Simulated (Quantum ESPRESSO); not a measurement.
Some values are withheld and marked by numbers in brackets.

**How BaLiF3 (Pm-3m) screens a charge (Quantum ESPRESSO)**

The structure is cubic, space group Pm-3m (No. 221). Conventional cell: a = 3.964 Å, b = 3.964 Å, c = 3.964 Å, α = 90.00°, β = 90.00°, γ = 90.00°. Nearest to Ba lie 12 F at 2.80 Å. Nearest to Li lie 6 F at 1.98 Å. Nearest to F lie 2 Li at 1.98 Å and 4 Ba at 2.80 Å. Farther neighbours and most contacts between anions are not listed.

```
method                                            : Quantum ESPRESSO plane-wave DFT, PBEsol, GBRV 1.5 PBEsol potentials; DFPT dielectric tensors, Born charges and zone-centre modes of the host (and 1 further level or step)
program                                           : Quantum ESPRESSO 7.5
settings of one run                               : pp set GBRV 1.5 PBEsol, k points 6x6x6 Gamma-centred, cutoff 544.228 eV, 21 bands, valence F: 7.0, Li: 3.0, Ba: 10.0 e, potential kinds F: us, Li: us, Ba: us, cell from relaxed with Quantum ESPRESSO at this level in an earlier run
cost                                              : 2 runs, 3.2 min in all on 4 MPI ranks of Arm Neoverse V1, shared host (the runs of this entry)
electronic dielectric constant, mean              : 2.68
static dielectric constant, mean                  : [1]
lowest optical mode                               : 133 cm⁻¹
highest optical mode without the long-range field : 384 cm⁻¹
```

Fill in the bracketed values.

[1] static dielectric constant, mean (BaLiF3 (Pm-3m)): 14.39. The electrons alone screen by 2.68 on average and the ions raise this to 14.39, so the ions give 81 % of the static constant.

[Logs are printed without paths, hosts, clocks, repeated set-up lines and the standing remarks that a program may print on its own settings, such as how far it seeks lower states.]

[Hosts, paths, dates, database ids (printed as entryN), source tags and the programs' standing remarks are cut or masked in the printed files.]
